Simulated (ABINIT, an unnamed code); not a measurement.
## AlBiO3 (R3c): G0W0 on several meshes in ABINIT

Aim: the GW shift of AlBiO3 (R3c) against the k mesh.

Method: LDA and many-body steps on it, plane waves, in ABINIT 10.8.3.

**1. Starting point**

The structure is trigonal, space group R3c (No. 161). The conventional cell has a = 5.415 Å, b = 5.415 Å, c = 13.429 Å, α = 90.00°, β = 90.00°, γ = 120.00°. Al has 6 O at 1.90 to 2.00 Å nearest. Bi has 6 O at 2.35 to 2.48 Å nearest. Nearest to O lie 2 Al at 1.90 to 2.00 Å and 2 Bi at 2.35 to 2.48 Å. Farther neighbours and most contacts between anions are not listed.

Coordinates:

```cif
data_structure
_symmetry_space_group_name_H-M 'R3c:H'
_symmetry_Int_Tables_number 161
_cell_length_a 5.4151
_cell_length_b 5.4151
_cell_length_c 13.4288
_cell_angle_alpha 90.000
_cell_angle_beta 90.000
_cell_angle_gamma 120.000
_cell_volume 341.03
loop_
_atom_site_label
_atom_site_type_symbol
_atom_site_symmetry_multiplicity
_atom_site_Wyckoff_symbol
_atom_site_fract_x
_atom_site_fract_y
_atom_site_fract_z
_atom_site_occupancy
Al1 Al 6 a 0.66667 0.33333 0.05472 1
Bi1 Bi 6 a 0.66667 0.33333 0.32775 1
O1 O 18 b 0.88805 0.67677 0.12690 1
```

The cell and positions are those that the Materials Project relaxed with its own functionals (PBE, PBE+U or r2SCAN), kept fixed. Spin-orbit coupling is left out unless a step names it.

**2. Empty states on the mesh, 2×2×2 mesh, 250 bands**

This step: ABINIT 10.8.3; DFT, LDA, plane waves, norm-conserving pseudopotentials.

The sums over transitions need many empty states on a uniform mesh; this step solves for them.

Input file run.abi:

```
acell 3*1.0 Angstrom
rprim 
  2.707567034593 1.563214556293 4.476274562592
  -2.707567034593 1.563214556293 4.476274562592
  0.000000000000 -3.126429112520 4.476274562616
ntypat 3
znucl 13 83 8
natom 10
typat 1 1 2 2 3 3 3 3 3 3
xred 
  0.278610000000 0.278610000000 0.278610000000
  0.778610000000 0.778610000000 0.778610000000
  0.005585000000 0.005585000000 0.005585000000
  0.505585000000 0.505585000000 0.505585000000
  0.549875000000 0.084381000000 0.985051000000
  0.049875000000 0.485051000000 0.584381000000
  0.985051000000 0.549875000000 0.084381000000
  0.485051000000 0.584381000000 0.049875000000
  0.584381000000 0.049875000000 0.485051000000
  0.084381000000 0.985051000000 0.549875000000
pp_dirpath "pseudos"
pseudos "Al.upf, Bi.upf, O.upf"
ecut 42
ngkpt 2 2 2
nshiftk 1
shiftk 0 0 0
kptopt 1
chksymbreak 0
iscf -2
irdden 1
istwfk *1
nband 250
nbdbuf 22
tolwfr 1e-09
nstep 60
prtvol 0
indata_prefix "in"
outdata_prefix "out"
tmpdata_prefix "tmp"
```

Started as:

```
OMP_NUM_THREADS=1 mpirun -n 4 abinit run.abi > log
```

Numbers of over 12 decimals in the logs are rounded to 6 here.

Log:

```text
.Version 10.8.3 of ABINIT. v10.8.2 released Aug 2026.

 Symmetries : space group R3 c (#161); Bravais hR (rhombohedral)
[... echo of the input left out ...]
== DATASET  1 ==================================================================
-   mpi_nproc: 4, omp_nthreads: 1 (-1 if OMP is not activated)

--- !DatasetInfo
iteration_state: {dtset: 1, }
dimensions: {natom: 10, nkpt: 4, mband: 250, nsppol: 1, nspinor: 1, nspden: 1, mpw: 9984, }
cutoff_energies: {ecut:  42.0, pawecutdg:  -1.0, }
[...]
2.94009    2.94009    2.96502    2.97120    2.97120    2.98115    3.01255    3.01255
   3.02429    3.05985    3.05991    3.06886    3.07610    3.08642    3.08740    3.10545
   3.10754    3.11941
 prteigrs : prtvol=0 or 1, do not print more k-points.

== END DATASET(S) ==============================================================
================================================================================

 -outvars: echo values of variables after computation  --------
            nband         250
             nkpt           4
          spgroup         161
 [... the other variables as echoed above ...]

 Calculation completed.
```

It took 2.3 min on 4 MPI ranks of Arm Neoverse V1, shared host; peak memory 0.53 GiB; 9.2 min of CPU time.

Numbers from this step:

```yaml
gap: 2.979 eV
k_of_the_valence_top: 0.5, 0.5, 0
k_of_the_conduction_bottom: 0.5, 0.5, 0
least_direct_gap: 2.979 eV
k_points_computed: 4
lowest_point_of_the_top_converged_band_above_the_valence_top: 69.3371 eV
```

On this mesh the gap is 2.979 eV.

The density comes from a self-consistent run that is not shown.

**3. Screening, 2×2×2 mesh, 119 bands, screening to 114.3 eV**

The RPA dielectric matrix is built and inverted for each q.

This step: RPA screening on LDA, plane waves, norm-conserving pseudopotentials.

Edit run.abi of step 2 so:

```diff
@@ -28,10 +28,11 @@
 chksymbreak 0
-iscf -2
-irdden 1
 istwfk *1
-nband 250
-nbdbuf 22
-tolwfr 1e-09
-nstep 60
-prtvol 0
+occopt 1
+irdwfk 1
+optdriver 3
+nband 119
+ecuteps 4.2
+inclvkb 2
+awtr 1
+symchi 1
 indata_prefix "in"
```

Log:

```text
.Version 10.8.3 of ABINIT. v10.8.2 released Aug 2026.

 Symmetries : space group R3 c (#161); Bravais hR (rhombohedral)
[... echo of the input left out ...]
== DATASET  1 ==================================================================
-   mpi_nproc: 4, omp_nthreads: 1 (-1 if OMP is not activated)

--- !DatasetInfo
iteration_state: {dtset: 1, }
dimensions: {natom: 10, nkpt: 4, mband: 119, nsppol: 1, nspinor: 1, nspden: 1, mpw: 9984, }
cutoff_energies: {ecut:  42.0, pawecutdg:  -1.0, }
electrons: {nelect:   8.80000000E+01, charge:   0.00000000E+00, occopt:   1.00000000E+00, tsmear:   1.00000000E-02, }

 SCREENING: Calculation of the susceptibility and dielectric matrices

 Based on a program developped by R.W. Godby, V. Olevano, G. Onida, and L. Reining.
 Incorporated in ABINIT by V. Olevano, G.-M. Rignanese, and M. Torrent.
.Using double precision arithmetic ; gwpc =  8

[... cell and pseudopotentials left out ...]
--------------------------------------------------------------------------------

 ==== K-mesh for the wavefunctions ====
 Number of points in the irreducible wedge :     4
[... list of points left out ...]
 Together with  6 symmetry operations and time-reversal symmetry
 yields     8 points in the full Brillouin Zone.

 ==== Q-mesh for the screening function ====
 Number of points in the irreducible wedge :     4
[... list of points left out ...]
 Together with  6 symmetry operations and time-reversal symmetry
 yields     8 points in the full Brillouin Zone.

 setmesh: FFT mesh size selected  =    40x   40x   40
          total number of points  =        64000

 vcoul_init : cutoff-mode = AUXILIARY_FUNCTION
 q-points for optical limit:   1
     1)      0.000010    0.000020    0.000030

- screening: taking advantage of time-reversal symmetry
- Maximum band index for partially occupied states nbvw = 44
- Remaining bands to be divided among processors   nbcw = 75
- Number of bands treated by each node ~18

 Number of electrons calculated from density =   88.0000; Expected =   88.0000
 average of density, n =  0.114715
 r_s =    1.2767
 omega_plasma =   32.6712 [eV]

 calculating chi0 at frequencies [eV] :
  1    0.000000E+00    0.000000E+00
  2    0.000000E+00    3.267125E+01

--------------------------------------------------------------------------------
  q-point number  1        q = ( 0.000000, 0.000000, 0.000000) [r.l.u.]
--------------------------------------------------------------------------------
[... chi0 elements left out ...]
 For q-point:  0.000010 0.000020 0.000030
  dielectric constant =   7.6080
  dielectric constant without local fields =   8.4436

  Average fulfillment of the sum rule on Im[epsilon] for q-point    1 :     40.56  [%]
[... wings left out ...]
  q-point number  2        q = ( 0.500000, 0.000000, 0.000000) [r.l.u.]
--------------------------------------------------------------------------------
[... chi0 elements left out ...]
  Average fulfillment of the sum rule on Im[epsilon] for q-point    2 :     48.55  [%]

 [... 2 further q-points ...]
```

Run time: 61 s. Hardware: 4 MPI ranks; peak memory 1.8 GiB.

This step gave:

* ε∞ with local fields, on this mesh, along the program's q direction: 7.608
* the same without local fields: 8.444
* plasma frequency: 32.67 eV
* plane waves in the screening matrix: 331

Local fields lower ε∞ by 10 %. On a Γ-centred mesh this coarse the value itself is usually too large, while a short band sum pulls it down.

**4. 2×2×2**

The self-energy is evaluated for the states that the input lists, and the levels follow from it, in one-shot runs by the linearised quasiparticle equation.

This step: G0W0 on LDA, plane waves, norm-conserving pseudopotentials.

Edit run.abi of step 3 so:

```diff
@@ -31,8 +31,17 @@
 irdwfk 1
-optdriver 3
+optdriver 4
 nband 119
+gwcalctyp 0
+ecutsigx 42
+symsigma 1
+nkptgw 2
+kptgw 
+  0.5000000000 0.5000000000 0.0000000000
+  0.0000000000 0.0000000000 0.0000000000
+bdgw 
+  43 46
+  42 46
 ecuteps 4.2
-inclvkb 2
-awtr 1
-symchi 1
+irdscr 1
+ppmodel 1
 indata_prefix "in"
```

Log:

```text
.Version 10.8.3 of ABINIT. v10.8.2 released Aug 2026.

 Symmetries : space group R3 c (#161); Bravais hR (rhombohedral)
[... echo of the input left out ...]
== DATASET  1 ==================================================================
-   mpi_nproc: 4, omp_nthreads: 1 (-1 if OMP is not activated)

--- !DatasetInfo
iteration_state: {dtset: 1, }
dimensions: {natom: 10, nkpt: 4, mband: 119, nsppol: 1, nspinor: 1, nspden: 1, mpw: 9984, }
cutoff_energies: {ecut:  42.0, pawecutdg:  -1.0, }
electrons: {nelect:   8.80000000E+01, charge:   0.00000000E+00, occopt:   1.00000000E+00, tsmear:   1.00000000E-02, }

 SIGMA: Calculation of the GW corrections

 Based on a program developped by R.W. Godby, V. Olevano, G. Onida, and L. Reining.
 Incorporated in ABINIT by V. Olevano, G.-M. Rignanese, and M. Torrent.
.Using double precision arithmetic ; gwpc =  8

[... cell and pseudopotentials left out ...]
--------------------------------------------------------------------------------

 ==== K-mesh for the wavefunctions ====
 Number of points in the irreducible wedge :     4
[... list of points left out ...]
 Together with  6 symmetry operations and time-reversal symmetry
 yields     8 points in the full Brillouin Zone.

 ==== Q-mesh for screening function ====
 Number of points in the irreducible wedge :     4
[... list of points left out ...]
 Together with  6 symmetry operations and time-reversal symmetry
 yields     8 points in the full Brillouin Zone.

 vcoul_init : cutoff-mode = AUXILIARY_FUNCTION
 q-points for optical limit:   1
     1)      0.000010    0.000020    0.000030
 setmesh: FFT mesh size selected  =    64x   64x   64
          total number of points  =       262144

 Number of electrons calculated from density =   88.0000; Expected =   88.0000
 average of density, n =  0.114715
 r_s =    1.2767
 omega_plasma =   32.6712 [eV]

 === KS Band Gaps ===
  >>>> For spin  1
   Minimum direct gap =   2.9794 [eV], located at k-point      :   0.5000  0.5000  0.0000
   Fundamental gap    =   2.9794 [eV], Top of valence bands at :   0.5000  0.5000  0.0000
                                       Bottom of conduction at :   0.5000  0.5000  0.0000
 SIGMA fundamental parameters:
 PLASMON POLE MODEL  1
 number of plane-waves for SigmaX                 9913
 number of plane-waves for SigmaC and W            331
 number of plane-waves for wavefunctions          9913
 number of bands                                   119
 number of independent spin polarizations            1
 number of spinorial components                      1
 number of k-points in IBZ                           4
 number of q-points in IBZ                           4
 number of symmetry operations                       6
 number of k-points in BZ                            8
 number of q-points in BZ                            8
 number of frequencies for dSigma/dE                 9
 frequency step for dSigma/dE [eV]                0.25
 number of omega for Sigma on real axis              0
 max omega for Sigma on real axis  [eV]           0.00
 zcut for avoiding poles [eV]                     0.10

 EPSILON^-1 parameters (SCR file):
 dimension of the eps^-1 matrix on file            331
 dimension of the eps^-1 matrix used               331
 number of plane-waves for wavefunctions          9913
 number of bands                                   119
 number of q-points in IBZ                           4
 number of frequencies                               2
 number of real frequencies                          1
 number of imag frequencies                          1

 matrix elements of self-energy operator (all in [eV])

 Perturbative Calculation

--- !SelfEnergy_ee
iteration_state: {dtset: 1, }
kpoint     : [   0.500,    0.500,    0.000, ]
spin       : 1
KS_gap     :    2.979
QP_gap     :    3.944
Delta_QP_KS:    0.964
data: !SigmaeeData |
     Band     E0 <VxcDFT>   SigX SigC(E0)      Z dSigC/dE  Sig(E)    E-E0       E
       43   7.073 -19.255 -23.644   4.850   0.786  -0.272 -18.893   0.362   7.436
       44   7.675 -19.286 -22.774   4.109   0.796  -0.256 -18.792   0.494   8.169
       45  10.654 -14.413 -10.190  -2.480   0.837  -0.195 -12.954   1.459  12.113
       46  12.364 -13.689  -8.621  -3.051   0.842  -0.188 -11.990   1.698  14.062

--- !SelfEnergy_ee
iteration_state: {dtset: 1, }
kpoint     : [   0.000,    0.000,    0.000, ]
spin       : 1
KS_gap     :    6.254
QP_gap     :    7.795
Delta_QP_KS:    1.541
data: !SigmaeeData |
     Band     E0 <VxcDFT>   SigX SigC(E0)      Z dSigC/dE  Sig(E)    E-E0       E
       42   7.407 -19.937 -24.560   5.105   0.783  -0.278 -19.560   0.377   7.784
       43   7.407 -19.937 -24.560   5.105   0.783  -0.278 -19.560   0.377   7.784
       44   7.558 -19.529 -23.909   4.870   0.785  -0.274 -19.145   0.385   7.943
       45  13.812 -15.512 -10.176  -3.016   0.830  -0.205 -13.586   1.926  15.738
       46  13.812 -15.512 -10.176  -3.016   0.830  -0.205 -13.586   1.926  15.738

== END DATASET(S) ==============================================================
================================================================================

 -outvars: echo values of variables after computation  --------
           etotal      0.0000000000E+00
            nband         119
             nkpt           4
          spgroup         161
 [... the other variables as echoed above ...]

 Calculation completed.
```

Wall time 13 s (4 MPI ranks); peak memory 1.4 GiB; 51 s of CPU time.

Numbers from this step:

* G0W0 gap on the points computed: 3.944 eV
* starting gap on the mesh: 2.979 eV
* k of the valence top: 0.5, 0.5, 0
* k of the conduction bottom: 0.5, 0.5, 0
* Z at the valence top: 0.796
* Z at the conduction bottom: 0.837
* least direct G0W0 gap on the computed points: 3.944 eV

The gap on the mesh goes from 2.98 eV to 3.94 eV, a correction of +0.96 eV.

**5. Empty states on the mesh, 4×4×4 mesh, 129 bands**

This step: DFT, LDA, plane waves, norm-conserving pseudopotentials.

Edit run.abi of step 4 so:

```diff
@@ -23,3 +23,3 @@
 ecut 42
-ngkpt 2 2 2
+ngkpt 4 4 4
 nshiftk 1
@@ -28,20 +28,10 @@
 chksymbreak 0
+iscf -2
+irdden 1
 istwfk *1
-occopt 1
-irdwfk 1
-optdriver 4
-nband 119
-gwcalctyp 0
-ecutsigx 42
-symsigma 1
-nkptgw 2
-kptgw 
-  0.5000000000 0.5000000000 0.0000000000
-  0.0000000000 0.0000000000 0.0000000000
-bdgw 
-  43 46
-  42 46
-ecuteps 4.2
-irdscr 1
-ppmodel 1
+nband 129
+nbdbuf 10
+tolwfr 1e-09
+nstep 60
+prtvol 0
 indata_prefix "in"
```

Log:

```text
.Version 10.8.3 of ABINIT. v10.8.2 released Aug 2026.

 Symmetries : space group R3 c (#161); Bravais hR (rhombohedral)
[... echo of the input left out ...]
== DATASET  1 ==================================================================
-   mpi_nproc: 4, omp_nthreads: 1 (-1 if OMP is not activated)

--- !DatasetInfo
iteration_state: {dtset: 1, }
dimensions: {natom: 10, nkpt: 13, mband: 129, nsppol: 1, nspinor: 1, nspden: 1, mpw: 10006, }
cutoff_energies: {ecut:  42.0, pawecutdg:  -1.0, }
[...]
1.59840    1.62425    1.62425    1.64784    1.64784    1.65815    1.66248    1.66248
   1.68624    1.68624    1.69553    1.72072    1.72072    1.72278    1.72399    1.75287
   1.77317
 prteigrs : prtvol=0 or 1, do not print more k-points.

== END DATASET(S) ==============================================================
================================================================================

 -outvars: echo values of variables after computation  --------
            nband         129
             nkpt          13
          spgroup         161
 [... the other variables as echoed above ...]

 Calculation completed.
```

Elapsed: 3.4 min, on 4 MPI ranks; peak memory 0.66 GiB.

Numbers from this step:

```
gap                                                           : 2.827 eV
k of the valence top                                          : 0.5, 0.5, 0.25
k of the conduction bottom                                    : 0.5, 0.5, 0
least direct gap                                              : 2.979 eV
k points computed                                             : 13
lowest point of the top converged band, above the valence top : 36.36 eV
```

On this mesh the gap is 2.827 eV.

**6. Screening, 4×4×4 mesh, 119 bands, screening to 114.3 eV**

This step: RPA screening on LDA, plane waves, norm-conserving pseudopotentials.

Edit run.abi of step 5 so:

```diff
@@ -28,10 +28,11 @@
 chksymbreak 0
-iscf -2
-irdden 1
 istwfk *1
-nband 129
-nbdbuf 10
-tolwfr 1e-09
-nstep 60
-prtvol 0
+occopt 1
+irdwfk 1
+optdriver 3
+nband 119
+ecuteps 4.2
+inclvkb 2
+awtr 1
+symchi 1
 indata_prefix "in"
```

Log:

```text
.Version 10.8.3 of ABINIT. v10.8.2 released Aug 2026.

 Symmetries : space group R3 c (#161); Bravais hR (rhombohedral)
[... echo of the input left out ...]
== DATASET  1 ==================================================================
-   mpi_nproc: 4, omp_nthreads: 1 (-1 if OMP is not activated)

--- !DatasetInfo
iteration_state: {dtset: 1, }
dimensions: {natom: 10, nkpt: 13, mband: 119, nsppol: 1, nspinor: 1, nspden: 1, mpw: 10006, }
cutoff_energies: {ecut:  42.0, pawecutdg:  -1.0, }
electrons: {nelect:   8.80000000E+01, charge:   0.00000000E+00, occopt:   1.00000000E+00, tsmear:   1.00000000E-02, }

 SCREENING: Calculation of the susceptibility and dielectric matrices

 Based on a program developped by R.W. Godby, V. Olevano, G. Onida, and L. Reining.
 Incorporated in ABINIT by V. Olevano, G.-M. Rignanese, and M. Torrent.
.Using double precision arithmetic ; gwpc =  8

[... cell and pseudopotentials left out ...]
--------------------------------------------------------------------------------

 ==== K-mesh for the wavefunctions ====
 Number of points in the irreducible wedge :    13
[... list of points left out ...]
 Together with  6 symmetry operations and time-reversal symmetry
 yields    64 points in the full Brillouin Zone.

 ==== Q-mesh for the screening function ====
 Number of points in the irreducible wedge :    13
[... list of points left out ...]
 Together with  6 symmetry operations and time-reversal symmetry
 yields    64 points in the full Brillouin Zone.

 setmesh: FFT mesh size selected  =    40x   40x   40
          total number of points  =        64000

 vcoul_init : cutoff-mode = AUXILIARY_FUNCTION
 q-points for optical limit:   1
     1)      0.000010    0.000020    0.000030

- screening: taking advantage of time-reversal symmetry
- Maximum band index for partially occupied states nbvw = 44
- Remaining bands to be divided among processors   nbcw = 75
- Number of bands treated by each node ~18

 Number of electrons calculated from density =   88.0000; Expected =   88.0000
 average of density, n =  0.114715
 r_s =    1.2767
 omega_plasma =   32.6712 [eV]

 calculating chi0 at frequencies [eV] :
  1    0.000000E+00    0.000000E+00
  2    0.000000E+00    3.267125E+01

--------------------------------------------------------------------------------
  q-point number  1        q = ( 0.000000, 0.000000, 0.000000) [r.l.u.]
--------------------------------------------------------------------------------
[... chi0 elements left out ...]
 For q-point:  0.000010 0.000020 0.000030
  dielectric constant =   5.8837
  dielectric constant without local fields =   6.5315

  Average fulfillment of the sum rule on Im[epsilon] for q-point    1 :     40.60  [%]
[... wings left out ...]
  q-point number  2        q = ( 0.250000, 0.000000, 0.000000) [r.l.u.]
--------------------------------------------------------------------------------
[... chi0 elements left out ...]
  Average fulfillment of the sum rule on Im[epsilon] for q-point    2 :     54.90  [%]

 [... 11 further q-points ...]
```

Run time: 9.5 min. Hardware: 4 MPI ranks; peak memory 4.4 GiB; 38 min of CPU time.

Numbers from this step:

```
ε∞ with local fields, on this mesh, along the program's q direction : 5.884
the same without local fields                                       : 6.532
plasma frequency                                                    : 32.67 eV
plane waves in the screening matrix                                 : 331
```

[end of part 1 of 2]

[Paths, hosts, dates, memory and timing lines, banners, echoed tables and standing remarks are left out of the program output.]

[Logs are printed without paths, hosts, clocks, repeated set-up lines and the standing remarks that a program may print on its own settings, such as how far it seeks lower states.]

[Runs of the session that timed out or met a known fault of the program may be left out.]

[Hosts, paths, dates, database ids (printed as entryN), source tags and the programs' standing remarks are cut or masked in the printed files.]

[G0W0 gaps are taken among the corrected bands and points alone; a level outside them can change the order at an edge.]

[Where the unnamed code stands beside ABINIT at settings called matched, ABINIT's density can come from a denser mesh and the files from another edition; pairs whose starting gaps differed by over 0.03 eV were left out, so agreement reads better than it is.]
